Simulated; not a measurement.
**The vacancy V_Mg in MgO (Fm-3m) at charge +1**

One charge state (+1) of a vacancy in MgO (Fm-3m), run in a cell of 54 host atoms with 1 Mg taken out.

Method: plane-wave PAW DFT, r2SCAN; relaxation and single points of a defect supercell at fixed charge in a uniform background.

## 1. The starting structure

The cell holds 53 atoms: 26 Mg and 27 O. Cell: a = 8.792 Å, b = 8.792 Å, c = 8.792 Å, α = 60.0°, β = 60.0°, γ = 60.0°. It derives from MgO (space group Fm-3m). Nearest the centre at fractional (0.667, 0.667, 0.333): O28 at 2.07 Å, O32 at 2.07 Å, O44 at 2.07 Å, O34 at 2.07 Å, O50 at 2.07 Å, O46 at 2.07 Å, Mg15 at 2.93 Å, Mg39 at 2.93 Å. The cell carries charge +1.

Structure file:

```xyz
53
Lattice="0.0000 6.2166 6.2166 6.2166 0.0000 6.2166 6.2166 6.2166 0.0000" Properties=species:S:1:pos:R:3 pbc="T T T"
Mg    0.0000    0.0000    0.0000
O     2.0722    2.0722    2.0722
Mg    2.0722    2.0722    0.0000
O     4.1444    4.1444    2.0722
Mg    4.1444    4.1444    0.0000
O     6.2166    6.2166    2.0722
Mg    2.0722    0.0000    2.0722
O     4.1444    2.0722    4.1444
Mg    4.1444    2.0722    2.0722
O     6.2166    4.1444    4.1444
Mg    6.2166    4.1444    2.0722
O     8.2888    6.2166    4.1444
Mg    4.1444    0.0000    4.1444
O     6.2166    2.0722    6.2166
Mg    6.2166    2.0722    4.1444
O     8.2888    4.1444    6.2166
Mg    8.2888    4.1444    4.1444
O    10.3610    6.2166    6.2166
Mg    0.0000    2.0722    2.0722
O     2.0722    4.1444    4.1444
Mg    2.0722    4.1444    2.0722
O     4.1444    6.2166    4.1444
Mg    4.1444    6.2166    2.0722
O     6.2166    8.2888    4.1444
Mg    2.0722    2.0722    4.1444
O     4.1444    4.1444    6.2166
Mg    4.1444    4.1444    4.1444
O     6.2166    6.2166    6.2166
Mg    6.2166    6.2166    4.1444
O     8.2888    8.2888    6.2166
Mg    4.1444    2.0722    6.2166
O     6.2166    4.1444    8.2888
Mg    6.2166    4.1444    6.2166
O     8.2888    6.2166    8.2888
Mg    8.2888    6.2166    6.2166
O    10.3610    8.2888    8.2888
Mg    0.0000    4.1444    4.1444
O     2.0722    6.2166    6.2166
Mg    2.0722    6.2166    4.1444
O     4.1444    8.2888    6.2166
Mg    4.1444    8.2888    4.1444
O     6.2166   10.3610    6.2166
Mg    2.0722    4.1444    6.2166
O     4.1444    6.2166    8.2888
Mg    4.1444    6.2166    6.2166
O     6.2166    8.2888    8.2888
Mg    6.2166    8.2888    6.2166
O     8.2888   10.3610    8.2888
Mg    4.1444    4.1444    8.2888
O     6.2166    6.2166   10.3610
O     8.2888    8.2888   10.3610
Mg    8.2888    8.2888    8.2888
O    10.3610   10.3610   10.3610
```

Known beforehand: the electronic dielectric constant, 3.24, and the static one, 10.37, from a response run on this crystal (DFPT, PBEsol) at that run's own cell.

The relaxed host is scaled by −1.5 % along all axes; the dielectric constants are those of the unstrained host.

The cell's shortest repeat is 8.8 Å.

The run is spin-polarised, with the moment locked to 1 μB.

## 2. Relaxation, r2SCAN

Random displacements of about 0.05 Å break the site symmetry at the start, so that the relaxation can reach a distorted minimum if there is one. Forces are taken at one point at (¼, ¼, ¼). The cell holds 1 electron fewer than the neutral one, with a uniform background that keeps it neutral on the whole. The electron count is odd, so at least one spin is unpaired; this run locks the moment at 1 μB.

The input, qp1_M1.relax/input.yaml:

```yaml
crystal:
  lattice:
    - [0.0, 2.07219142, 2.07219142]
    - [2.07219142, 0.0, 2.07219142]
    - [2.07219142, 2.07219142, 0.0]
  atoms:
    - { symbol: Mg, position: [0.0, 0.0, 0.0] }
    - { symbol: O, position: [0.5, 0.5, 0.5] }
  supercell: [3, 3, 3]
  defects: [{ vacancy: 50 }]
total_charge: 1
basis:
  ecutwfc: 500
  xc_grid: 2
hamiltonian:
  xc: r2scan
  pseudopotentials: { kind: paw, paw: { folder: soft_1 } }
kpoints:
  mp_grid: { grid: [1, 1, 1], shift: [0.25, 0.25, 0.25] }
magnetization:
  spin_polarized: true
  initial_magnetization: 1
  spin_locking: { lock_magnetization: hard }
scf:
  occupations: { method: fixed }
  max_iter: 100
output:
  forces: true
  charged_corrections: { epsilon: 3.24, static_epsilon: 10.37 }
relax:
  f_tol: 0.02
  max_steps: 80
  random_displacement: { amplitude: 0.05, seed: 238 }
checkpoint:
  write: "../qp1_M1.relax.run"
  compress: false
  write_wavefunctions: true
  write_every: 100000
```

Started as:

```bash
> dft run input.yaml --threads 4 --pin off --max-ram 7536MiB --backend cpu --events-out ev --progress --plain --runs-dir out
```

Numbers of over 12 decimals in the logs are rounded to 6 here.

Log:

```text
[... repeated set-up lines and file paths are left out, and long positions are rounded to six places ...]
Warning: This run holds its total moment fixed (magnetization.spin_locking.lock_magnetization: hard) and mixes its density by anderson or broyden (scf.mixing.algorithm, typed or taken by auto). [...]
Engine: dft, aarch64-unknown-linux-gnu
Pseudopotentials: kind: paw
Pseudopotential: Mg, paw, valence charge 10, recommended cutoff 500 eV (meta_gga), soft_1/Mg.paw
Pseudopotential: O, paw, valence charge 6, recommended cutoff 500 eV (meta_gga), soft_1/O.paw
Functional definition: r2SCAN
  parameter k0 = 0.174
  parameter k1 = 0.065
  parameter a1 = 4.9479
  exchange = r2scan_x(k0 = k0, k1 = k1, a1 = a1)
  correlation = r2scan_c
Crystal: 53 atoms, lattice volume = 480.489 Å³
Basis set: ecut = 500 eV, 12051 PW (Γ), exchange–correlation on 144×144×144 points (8 copies of the dense FFT grid, shifted against one another)
Bands: 264, of which v1, the nominal top of the filled ones, is band 211 counted from 1 (210 counted from 0)
Symmetry: 1 space group operations
k-points: 1
Non-local potential: Mg, projectors of the file, l = 0: 3, l = 1: 2, l = 2: 1
Non-local potential: O, projectors of the file, l = 0: 2, l = 1: 2, l = 2: 1
PAW form: soft (Blöchl's): semilocal exchange-correlation on the pseudo side does not see the compensation charge
PAW frozen core: Mg, regenerated for the run's functional (the file was generated under x = pbe(κ = 0.804, μ = 0.219515), c = pbe(β = 0.066725))
PAW frozen core: O, regenerated for the run's functional (the file was generated under x = pbe(κ = 0.804, μ = 0.219515), c = pbe(β = 0.066725))
PAW one-centre angular grid: Mg, 302 points (default); XC on 224 Gauss nodes
PAW one-centre angular grid: O, 302 points (default); XC on 160 Gauss nodes
Initial density: superposition of atomic densities (chi_scale 0.1, normalization cell, long waves kept (reshape's long-wave potential 0.29 eV rms))
Starting moments: Σ|m| = 1 μB on 53 of 53 sites
Initial wavefunctions: pseudopotential atomic-orbital guess
Functional: x = r2scan, c = r2scan; τ floored in thin density (d = 2e-4 eV/Å³)
SCF iter   1: F=—  HF=-65515.862800 eV  |F-HF|=—  |Δ(HF+E_count)|=         —  Δρ=5.19e-2 (↑4.50e-2 ↓5.19e-2)  dr2=3.28e1  dr2_τ=5.83e-1  dr2_m=2.48e-1  M=1.000 μB ∫|m|=1.058 μB  β_m=1.20  ethr=3.10e-3  ⟨swp⟩=4.0  Hψ=1526  notcnv=0  defer=102
preconditioner: auto → Resta (q_TF=auto, 2.669 Å⁻¹)  ε∞=3.0  [insulator: Δε(μ)=0.087 eV  Ē_g=17.441 eV  n_scr=168 (ndim 8)  ℏωp=24.7 eV  f_vac=0.001  ε∞_Penn≈3.0]
spin=Collinear: Resta preconditioning applied to the charge; magnetization (m = ρ↑ − ρ↓) channel mixes plain (no charge-response kernel on spin).
SCF iter   2: F=—  HF=-65520.431991 eV  |F-HF|=—  |Δ(HF+E_count)|=    4.57e0  Δρ=3.93e-2 (↑3.72e-2 ↓3.93e-2)  dr2=2.46e1  dr2_τ=3.19e-1  dr2_m=1.03e-1  M=1.000 μB ∫|m|=1.198 μB  β_m=1.20  ethr=3.10e-3  ⟨swp⟩=3.0  Hψ=989  notcnv=0  defer=103  κ⁻¹=1.0e0(r=1)
SCF iter   3: F=—  HF=-65520.655309 eV  |F-HF|=—  |Δ(HF+E_count)|=   2.23e-1  Δρ=3.14e-2 (↑3.09e-2 ↓3.14e-2)  dr2=1.59e1  dr2_τ=1.79e-1  dr2_m=1.08e-1  M=1.000 μB ∫|m|=1.324 μB  β_m=1.20  ethr=3.10e-3  ⟨swp⟩=2.0  Hψ=568  notcnv=0  defer=103  κ⁻¹=2.0e-1(r=2)
SCF iter   4: F=—  HF=-65521.666747 eV  |F-HF|=—  |Δ(HF+E_count)|=    1.01e0  Δρ=2.88e-2 (↑2.63e-2 ↓2.88e-2)  dr2=1.37e1  dr2_τ=1.97e-1  dr2_m=1.50e-1  M=1.000 μB ∫|m|=1.350 μB  β_m=1.20  ethr=3.10e-3  ⟨swp⟩=2.0  Hψ=436  notcnv=0  defer=103  κ⁻¹=7.6e-2(r=3)
SCF iter   5: F=—  HF=-65523.181905 eV  |F-HF|=—  |Δ(HF+E_count)|=    1.52e0  Δρ=1.59e-2 (↑1.54e-2 ↓1.59e-2)  dr2=4.99e0  dr2_τ=4.39e-2  dr2_m=4.72e-2  M=1.000 μB ∫|m|=1.762 μB  β_m=1.20  ethr=3.10e-3  ⟨swp⟩=2.0  Hψ=584  notcnv=0  defer=103  κ⁻¹=2.1e-2(r=4)
SCF iter   6: F=—  HF=-65523.036683 eV  |F-HF|=—  |Δ(HF+E_count)|=   1.45e-1  Δρ=1.32e-2 (↑1.20e-2 ↓1.32e-2)  dr2=2.47e0  dr2_τ=2.66e-2  dr2_m=9.44e-2  M=1.000 μB ∫|m|=2.202 μB  β_m=1.20  ethr=1.19e-3  ⟨swp⟩=2.0  Hψ=499  notcnv=0  defer=102  κ⁻¹=4.8e-3(r=5)
SCF iter   7: F=—  HF=-65523.732220 eV  |F-HF|=—  |Δ(HF+E_count)|=   6.96e-1  Δρ=1.30e-2 (↑1.30e-2 ↓1.30e-2)  dr2=2.26e0  dr2_τ=4.52e-2  dr2_m=2.83e-1  M=1.000 μB ∫|m|=2.975 μB  β_m=1.20  ethr=5.88e-4  ⟨swp⟩=3.0  Hψ=613  notcnv=0  defer=103  κ⁻¹=2.9e-3(r=6)
SCF iter   8: F=—  HF=-65524.011330 eV  |F-HF|=—  |Δ(HF+E_count)|=   2.79e-1  Δρ=1.20e-2 (↑1.20e-2 ↓1.02e-2)  dr2=2.31e0  dr2_τ=2.80e-2  dr2_m=1.12e-1  M=1.000 μB ∫|m|=2.962 μB  β_m=1.20  ethr=5.37e-4  ⟨swp⟩=2.0  Hψ=729  notcnv=0  defer=103  κ⁻¹=2.9e-3(r=7)
SCF iter   9: F=—  HF=-65524.072925 eV  |F-HF|=—  |Δ(HF+E_count)|=   6.16e-2  Δρ=9.54e-3 (↑9.54e-3 ↓7.33e-3)  dr2=1.47e0  dr2_τ=1.44e-2  dr2_m=4.33e-2  M=1.000 μB ∫|m|=2.894 μB  β_m=1.20  ethr=5.37e-4  ⟨swp⟩=2.0  Hψ=599  notcnv=0  defer=103  κ⁻¹=9.7e-4(r=8)
SCF iter  10: F=—  HF=-65524.123527 eV  |F-HF|=—  |Δ(HF+E_count)|=   5.06e-2  Δρ=1.29e-2 (↑7.34e-3 ↓1.29e-2)  dr2=1.73e0  dr2_τ=2.25e-2  dr2_m=1.87e-1  M=1.000 μB ∫|m|=2.876 μB  β_m=1.20  ethr=3.49e-4  ⟨swp⟩=2.0  Hψ=436  notcnv=0  defer=103  κ⁻¹=1.7e-3(r=8)
SCF iter  11: F=—  HF=-65524.088010 eV  |F-HF|=—  |Δ(HF+E_count)|=   3.55e-2  Δρ=7.62e-3 (↑7.62e-3 ↓6.95e-3)  dr2=9.42e-1  dr2_τ=9.87e-3  dr2_m=5.62e-2  M=1.000 μB ∫|m|=2.873 μB  β_m=1.20  ethr=3.49e-4  ⟨swp⟩=2.0  Hψ=435  notcnv=0  defer=97  κ⁻¹=3.4e-4(r=8)
SCF iter  12: F=—  HF=-65524.164893 eV  |F-HF|=—  |Δ(HF+E_count)|=   7.69e-2  Δρ=1.89e-2 (↑5.82e-3 ↓1.89e-2)  dr2=2.77e0  dr2_τ=4.34e-2  dr2_m=4.14e-1  M=1.000 μB ∫|m|=2.896 μB  β_m=1.20  ethr=2.24e-4  ⟨swp⟩=2.0  Hψ=436  notcnv=0  defer=103  κ⁻¹=3.5e-4(r=8)
SCF iter  13: F=—  HF=-65524.194736 eV  |F-HF|=—  |Δ(HF+E_count)|=   2.98e-2  Δρ=1.70e-2 (↑5.60e-3 ↓1.70e-2)  dr2=2.54e0  dr2_τ=3.47e-2  dr2_m=3.01e-1  M=1.000 μB ∫|m|=2.875 μB  β_m=1.20  ethr=2.24e-4  ⟨swp⟩=2.0  Hψ=568  notcnv=0  defer=101  κ⁻¹=1.2e-3(r=8)
SCF iter  14: F=—  HF=-65524.044785 eV  |F-HF|=—  |Δ(HF+E_count)|=   1.50e-1  Δρ=1.29e-2 (↑4.94e-3 ↓1.29e-2)  dr2=1.54e0  dr2_τ=1.90e-2  dr2_m=1.60e-1  M=1.000 μB ∫|m|=2.726 μB  β_m=1.20  ethr=2.24e-4  ⟨swp⟩=2.5  Hψ=602  notcnv=0  defer=103  κ⁻¹=1.3e-3(r=8)
SCF iter  15: F=—  HF=-65524.009973 eV  |F-HF|=—  |Δ(HF+E_count)|=   3.48e-2  Δρ=1.23e-2 (↑4.84e-3 ↓1.23e-2)  dr2=1.37e0  dr2_τ=1.72e-2  dr2_m=1.49e-1  M=1.000 μB ∫|m|=2.719 μB  β_m=1.20  ethr=2.24e-4  ⟨swp⟩=2.0  Hψ=499  notcnv=0  defer=102  κ⁻¹=1.4e-3(r=8)
SCF iter  16: F=—  HF=-65524.077566 eV  |F-HF|=—  |Δ(HF+E_count)|=   6.76e-2  Δρ=1.84e-2 (↑2.52e-3 ↓1.84e-2)  dr2=2.00e0  dr2_τ=4.10e-2  dr2_m=3.81e-1  M=1.000 μB ∫|m|=2.814 μB  β_m=1.20  ethr=2.24e-4  ⟨swp⟩=2.0  Hψ=648  notcnv=0  defer=103  κ⁻¹=8.8e-4(r=8)
[...]
SCF iter   9: F=—  HF=-65525.527424 eV  |F-HF|=—  |Δ(HF+E_count)|=   5.77e-4  Δρ=2.63e-5 (↑2.35e-5 ↓2.63e-5)  dr2=6.62e-6  dr2_τ=1.48e-7  dr2_m=6.46e-7  M=1.000 μB ∫|m|=2.836 μB  β_m=1.20  ethr=3.53e-9  ⟨swp⟩=2.0  Hψ=641  notcnv=0  defer=96  κ⁻¹=1.9e-5(r=8)
SCF iter  10: F=—  HF=-65525.527425 eV  |F-HF|=—  |Δ(HF+E_count)|=   1.48e-6  Δρ=1.84e-5 (↑1.75e-5 ↓1.84e-5)  dr2=3.70e-6  dr2_τ=7.27e-8  dr2_m=3.89e-7  M=1.000 μB ∫|m|=2.836 μB  β_m=1.20  ethr=1.57e-9  ⟨swp⟩=2.0  Hψ=538  notcnv=0  defer=96  κ⁻¹=1.1e-5(r=8)
SCF iter  11: F=—  HF=-65525.527426 eV  |F-HF|=—  |Δ(HF+E_count)|=   6.93e-7  Δρ=1.54e-5 (↑1.25e-5 ↓1.54e-5)  dr2=2.52e-6  dr2_τ=4.53e-8  dr2_m=2.84e-7  M=1.000 μB ∫|m|=2.836 μB  β_m=1.20  ethr=8.79e-10  ⟨swp⟩=2.5  Hψ=644  notcnv=0  defer=96  κ⁻¹=8.1e-6(r=8)
SCF iter  12: F=—  HF=-65525.527426 eV  |F-HF|=—  |Δ(HF+E_count)|=   1.30e-7  Δρ=8.50e-6 (↑8.50e-6 ↓7.56e-6)  dr2=7.71e-7  dr2_τ=1.45e-8  dr2_m=7.29e-8  M=1.000 μB ∫|m|=2.836 μB  β_m=1.20  ethr=5.98e-10  ⟨swp⟩=2.0  Hψ=434  notcnv=0  defer=96  κ⁻¹=2.3e-4(r=8)
SCF iter  13: F=—  HF=-65525.527426 eV  |F-HF|=—  |Δ(HF+E_count)|=   1.75e-7  Δρ=4.34e-6 (↑2.91e-6 ↓4.34e-6)  dr2=1.93e-7  dr2_τ=3.49e-9  dr2_m=1.87e-8  M=1.000 μB ∫|m|=2.836 μB  β_m=1.20  ethr=1.83e-10  ⟨swp⟩=2.0  Hψ=592  notcnv=0  defer=96  κ⁻¹=2.5e-5(r=8)
SCF iter  14: F=—  HF=-65525.527426 eV  |F-HF|=—  |Δ(HF+E_count)|=   1.76e-8  Δρ=2.12e-6 (↑1.49e-6 ↓2.12e-6)  dr2=3.87e-8  dr2_τ=8.25e-10  dr2_m=2.85e-9  M=1.000 μB ∫|m|=2.836 μB  β_m=1.20  ethr=2.38e-11  ⟨swp⟩=3.0  Hψ=1170  notcnv=0  κ⁻¹=6.7e-5(r=8)
SCF iter  15: F=-65525.527426 eV  HF=-65525.527426 eV  |F-HF|=9.60e-9  |Δ(HF+E_count)|=   7.63e-9  Δρ=1.08e-6 (↑1.08e-6 ↓1.02e-6)  dr2=1.21e-8  dr2_τ=2.77e-10  dr2_m=4.96e-10  M=1.000 μB ∫|m|=2.836 μB  ethr=9.19e-12  ⟨swp⟩=3.0  Hψ=1109  notcnv=0
SCF 10 converged in 15 iterations: F = -65525.527426 eV  dr2 = 1.21e-8
relax step  10: F+E_penalty+E_count = -65525.52742630 eV  Δ(F+E_penalty+E_count) = -4.945e-4 eV  max|allowed force component| = 1.720e-2 eV/Å  Δτ_max = 0.0069 Å  (15 SCF iters, accepted)
NSCF: frozen V_eff on 1 k-points
the band table was solved once a step of the walk had ended and its energy, with any forces and stress, was formed, with the checks that follow a solve (2263 applications of the Hamiltonian). They found nothing against the state; [...]
iter 1 solved again at ethr=2.90e-12 eV; its pass at ethr=3.10e-3 eV (dr2=1.22e-8 eV) is discarded
SCF iter   1: F=—  HF=-65525.527426 eV  |F-HF|=—  |Δ(HF+E_count)|=         —  Δρ=1.08e-6 (↑1.08e-6 ↓1.02e-6)  dr2=1.21e-8  dr2_τ=2.78e-10  dr2_m=4.95e-10  M=1.000 μB ∫|m|=2.836 μB  β_m=1.20  ethr=2.90e-12  ⟨swp⟩=1.5  Hψ=1660  notcnv=0
SCF iter   2: F=-65525.527426 eV  HF=-65525.527426 eV  |F-HF|=4.86e-9  |Δ(HF+E_count)|=   5.59e-9  Δρ=8.35e-7 (↑8.35e-7 ↓7.89e-7)  dr2=7.88e-9  dr2_τ=1.47e-10  dr2_m=3.15e-10  M=1.000 μB ∫|m|=2.836 μB  ethr=2.88e-12  ⟨swp⟩=2.0  Hψ=951  notcnv=0
SCF 11 converged in 2 iterations: F = -65525.527426 eV  dr2 = 7.88e-9
NSCF: frozen V_eff on 1 k-points
the band table was solved once a step of the walk had ended and its energy, with any forces and stress, was formed, with the checks that follow a solve (1578 applications of the Hamiltonian). They found nothing against the state; [...]
SCF converged after 2 iterations
Stability not checked: this state was not tested for a lower state beside it, because the mixer in use, unlike msr1, does not test its closes by its own steps (another_mixer; see scf.mixing.algorithm and scf.lower_state_search)
Magnetization: 1.0000 μB (211.0000 up, 210.0000 down)
Absolute magnetization: 2.8449 μB (∫|ρ↑−ρ↓|, with the PAW one-centre terms)
Spin contamination: 0.9391 ħ² per cell (⟨S²⟩ above its minimum at these occupations)
Per-site moments (μB) at R_I (Å): [(-0.00115591, 0.839381), (0.124212, 0.855290), (-0.000492797, 0.851796), [... 50 left out ...]
Free energy (F): -65525.527426 eV
Harris-Foulkes:  -65525.527426 eV  (|F-HF|=4.86e-9)
Internal energy: -65525.527426 eV  (E = F + TS)
E sigma→0 (E₀):  -65525.527426 eV
Fermi energy:    7.887965 (↑ 7.887965, ↓ 7.781403) eV
--- Per-component energies (eV) ---
  E_band       = -8051.351346
  E_kinetic    = 6537.011412
  E_local      = -44732.739742  (includes V_loc(G=0)·N_el)
  E_nonlocal   = 6468.212908
  E_hartree    = 14969.726868
  E_xc         = -2632.431075
  E_vxc        = -3791.802939  (∫ρ·V_xc dr)
  E_paw        = -12358.888073  (= ΣΔE_a)
  E_vpaw       = -2713.571095  (= ΣTr[D̂ρ^β])
  E_aug_tail   = 0.006707  (compensation charges beyond the density's cutoff)
  E_vtau       = 242.077377  (kinetic-family band-sum trace: ∫τ·v_τ [+ j·A + Jᵃ·Aᵃ] dr)
  E_ewald      = -33774.882610
  E_core_change = -1.543820  (= ΣΔE_core)
  E_smearing   = -0.000000  (= −TS)
  E_closure    = -0.000000  (closes the sum)
  E_deformation_potential = 18.683437  (in the stress; not in F)
  Σ components = -65525.527426   (vs F -65525.527426, Δ=0.00e0)
--- Forces (eV/Å), atoms counted from 1 ---
  atom   1  Mg    -0.00263905    -0.00688573    -0.01644311
  atom   2  O     -0.00459993     0.00053482     0.00003638
  [... 25 atoms left out ...]
  atom  28  O      0.00274767     0.00226449    -0.00932341
  [... 3 atoms left out ...]
  atom  32  O      0.00084522     0.00377798     0.00232144
  [... 1 atom left out ...]
  atom  34  O     -0.01258211    -0.00199237    -0.00149959
  atom  35  Mg    -0.00021015     0.00024455    -0.01372162
  [... 8 atoms left out ...]
  atom  44  O     -0.00940762     0.00146238    -0.00403685
  atom  45  Mg     0.00764151     0.00182601     0.00809584
  atom  46  O     -0.00539923    -0.00523188     0.00101667
  atom  47  Mg    -0.00066145    -0.00376708    -0.00316333
  [... 2 atoms left out ...]
  atom  50  O      0.00537952     0.00362931     0.00732642
  [... 1 atom left out ...]
  atom  52  Mg     0.01391134     0.01634550    -0.00353681
  [... 1 atom left out ...]
  max |Σ_I F_I| component: 1.91e-2 eV/Å
--- Charged-cell corrections in eV (Makov–Payne, q = +1.000 e, ε = 10.370) ---
  F (periodic)     = -65525.527426  (uncorrected; the corrections below are reported, never added to it)
  E_corr1          = +0.256028  (monopole, q²α_M/2εL)
  F Makov-Payne    = -65525.271398  (F + E_corr1; no measured alignment; for a localised charge, not one spread in a band: unchecked)
  no potential alignment in this run, which stands beside a crystal: run the host's input off dft write-host-input, and read the two finished runs by dft place-levels (neither reads a slab, a wire or a sheet, whose cell leaves a vacuum)
--- Band table (eV) ---
  k-point 0 ↑: bands = ["-66.9314", "-66.9195", "-66.9142", "-66.9005", [... 256 left out ...] "21.8051", "21.8310", "21.8355", "22.0162"]
  k-point 0 ↓: bands = ["-66.9316", "-66.9196", "-66.9143", "-66.9005", [... 256 left out ...] "21.8494", "21.8762", "21.9052", "22.0374"]
--- Relaxed structure (10 steps of the walk, 9 accepted, 0 SCFs on fresh bases) ---
  F+E_penalty+E_count = -65525.52742630 eV   max|allowed force component| = 1.720e-2 eV/Å
  atoms:
    - { symbol: Mg, position: [0.002519, 0.003148, -0.001300] }
    - { symbol: O, position: [0.166287, 0.167217, 0.166088] }
    [... 25 atoms left out ...]
    - { symbol: O, position: [0.493733, 0.494619, 0.506182] }
    [... 3 atoms left out ...]
    - { symbol: O, position: [0.492064, 0.841087, 0.160325] }
    [... 1 atom left out ...]
    - { symbol: O, position: [0.491275, 0.842093, 0.509004] }
    - { symbol: Mg, position: [0.338903, 0.669292, 0.661122] }
    [... 8 atoms left out ...]
    - { symbol: O, position: [0.840129, 0.493165, 0.160383] }
    - { symbol: Mg, position: [0.667213, 0.335647, 0.333358] }
    - { symbol: O, position: [0.840924, 0.492377, 0.508842] }
    - { symbol: Mg, position: [0.668019, 0.339759, 0.661241] }
    [... 2 atoms left out ...]
    - { symbol: O, position: [0.838732, 0.839617, 0.160568] }
    [... 1 atom left out ...]
    - { symbol: Mg, position: [0.666340, 0.667519, 0.659598] }
    [... 1 atom left out ...]
```

Wall time 6.1 min (4 threads of Arm Neoverse V2, shared host); peak memory 2.3 GiB.

Relaxation path:

| step | energy less that of the first step (eV) | largest force component (eV/Å) |
| --- | --- | --- |
| 1 | 0.0000 | 1.3428 |
| 2 | -0.8874 | 0.8615 |
| 3 | -1.3538 | 0.2787 |
| 4 | -1.3806 | 0.0744 |
| 5 | -1.3848 | 0.0356 |
| 6 | -1.3735 | 0.1732 |
| 7 | -1.3860 | 0.0268 |
| 8 | -1.3864 | 0.0210 |
| 9 | -1.3867 | 0.0225 |
| 10 | -1.3872 | 0.0172 |

Relaxation step 6 was tried and not accepted.

The atoms that moved most (Å, from the sites as typed, ahead of the random displacement, the mean shift of all atoms taken out):

```csv
atom,dx,dy,dz,length
O34,0.106,0.003,0.001,0.106
O46,0.003,0.103,0.000,0.103
O32,0.004,-0.088,-0.001,0.088
O44,-0.086,0.004,0.000,0.086
O50,-0.003,-0.003,0.073,0.073
O28,0.001,0.001,-0.072,0.072
Mg52,-0.043,-0.045,0.004,0.062
Mg35,-0.022,0.001,0.051,0.056
```

The largest force component ends at 0.0172 eV/Å, within the tolerance of 0.02 eV/Å. The energy fell by 1.39 eV, counted from the randomly displaced start.

The atoms nearest to the centre after the run:

| atom | distance (Å) |
| --- | --- |
| O28 | 2.145 |
| O50 | 2.145 |
| O44 | 2.154 |
| O32 | 2.161 |
| O46 | 2.174 |
| O34 | 2.183 |
| Mg52 | 2.871 |
| Mg47 | 2.878 |
| Mg9 | 2.881 |
| Mg35 | 2.882 |
| Mg13 | 2.883 |
| Mg37 | 2.886 |
| Mg21 | 2.886 |
| Mg39 | 2.897 |
| Mg15 | 2.899 |
| Mg45 | 2.908 |

[end of part 1 of 2]

[Logs are printed without paths, hosts, clocks, repeated set-up lines and the standing remarks that a program may print on its own settings, such as how far it seeks lower states.]

[Hosts, paths, dates, database ids (printed as entryN), source tags and the programs' standing remarks are cut or masked in the printed files.]

[A defect's name tells the site on which it was built; relaxed atoms can leave that site.]

[For some hosts the program warned that the k-mesh of the response run may be too coarse for force constants and the static dielectric constant; such warnings are not shown here.]
